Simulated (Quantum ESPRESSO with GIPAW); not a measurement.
# Strain and the 17O shielding in ZrO2 (Cubic zirconia)

The database entry behind the starting cell differs from later determinations by our own check (about 0.5 % short), so it need not match the best structure at ambient conditions.

GIPAW runs (PBEsol, plane-wave PAW from pslibrary 1.0.0 recipes, cutoffs 55 and 330 Ry, one 8×8×8 mesh for all shielding runs; Quantum ESPRESSO with GIPAW, a patched development version; no spin-orbit coupling, no macroscopic shape term) on ZrO2 (Cubic zirconia), space group Fm-3m before straining. The cell below is strained equally along all axes, and the atoms keep their fractional coordinates.

```
Zr O
1.0
     0.00000    2.53500    2.53500
     2.53500    0.00000    2.53500
     2.53500    2.53500    0.00000
Zr O
1 2
Direct
  0.00000 0.00000 0.00000
  0.75000 0.75000 0.75000
  0.25000 0.25000 0.25000
```

The cell is an entry of the Crystallography Open Database; it need not be the form that is stable at ambient conditions.

The bonds are those of O (atom 2; bound to Zr4). One row is withheld.

```csv
strain (%),mean bond (Å),σ_iso Zr (ppm),σ_iso O (ppm)
-2,2.1515,1858.27,-195.31
-1.5,2.1624,1845.75,-198.18
-1,2.1734,1832.75,-201.25
0,2.1954,1804.92,-208.00
+0.5,2.2064,1790.07,-211.68
+1,2.2173,?,?
+2,2.2393,1741.86,-224.07
```

**Task.** Fit σ_iso of O against strain, judge whether a straight line is enough, and predict the withheld row at +1 %.

1. With n = 6: Σx = -2.000, Σy = -1238.49, Σx² = 11.5000, Σxy = 335.160.

2. Slope b = (nΣxy − ΣxΣy)/(nΣx² − (Σx)²) = -7.17 ppm per %, intercept a = (Σy − bΣx)/n = -208.80 ppm.

3. Residuals (run less line), in the order of the table: -0.84, -0.13, +0.39, +0.80, +0.71, -0.93 ppm. They bend in one sense; the largest is 3.2 % of the range of σ, so a quadratic term is needed: σ = -208.00 − 7.186 x − 0.424 x², with residuals of 0.02 ppm or less.

4. At +1 % (inside the fitted range) the line gives -215.97 ppm and the parabola -215.61 ppm.

5. The run gives:

```csv
strain (%),mean bond (Å),σ_iso Zr (ppm),σ_iso O (ppm)
+1,2.2173,1774.63,-215.59
```

Prediction less run: the line misses by -0.38 ppm, the parabola by -0.02 ppm. By the parabola, a strain of +1 % changes σ of O by -7.61 ppm and one of −1 % by +6.76 ppm; the mean slope is -7.17 ppm per %, or 3.3 ppm for 0.01 Å of mean bond length. The shift moves the opposite way, scaled by the slope of a reference line. Over the table σ of Zr goes from 1858.27 to 1741.86 ppm. Zero strain is the database's lattice, not this functional's rest cell, and neither cutoff nor mesh was tested for the slopes. The omitted shape term, common to all sites, changes with strain too. This build of gipaw.x prints that it is not audited and that its numbers are no references by themselves. pw.x warned of eigenvalues not converged in some cycles of these runs, which then met the threshold.

Wall times in the study that this comes from, which may hold more runs than are used here (PBEsol, ZrO2, 3 atoms, k-mesh 8×8×8, cutoff 55 Ry), all on 4 MPI ranks of Arm Neoverse V2, shared host:

| program | run | runs | wall time |
| --- | --- | --- | --- |
| Quantum ESPRESSO's pw.x | SCF | 7 | 13 to 28 s each |
| Quantum ESPRESSO's gipaw.x | NMR shieldings | 7 | 51 s to 1.7 min each |

Each time is that of one step. Some steps read the files of earlier runs, which need not all be listed here.

[Banner, clock, file and message-heading lines were taken out of the pw.x and gipaw.x logs.]

[Logs are printed without paths, hosts, clocks, repeated set-up lines and the standing remarks that a program may print on its own settings, such as how far it seeks lower states.]

[Hosts, paths, dates, database ids (printed as entryN), source tags and the programs' standing remarks are cut or masked in the printed files.]

[This study's Quantum ESPRESSO runs used a patched development version (8.0dev).]
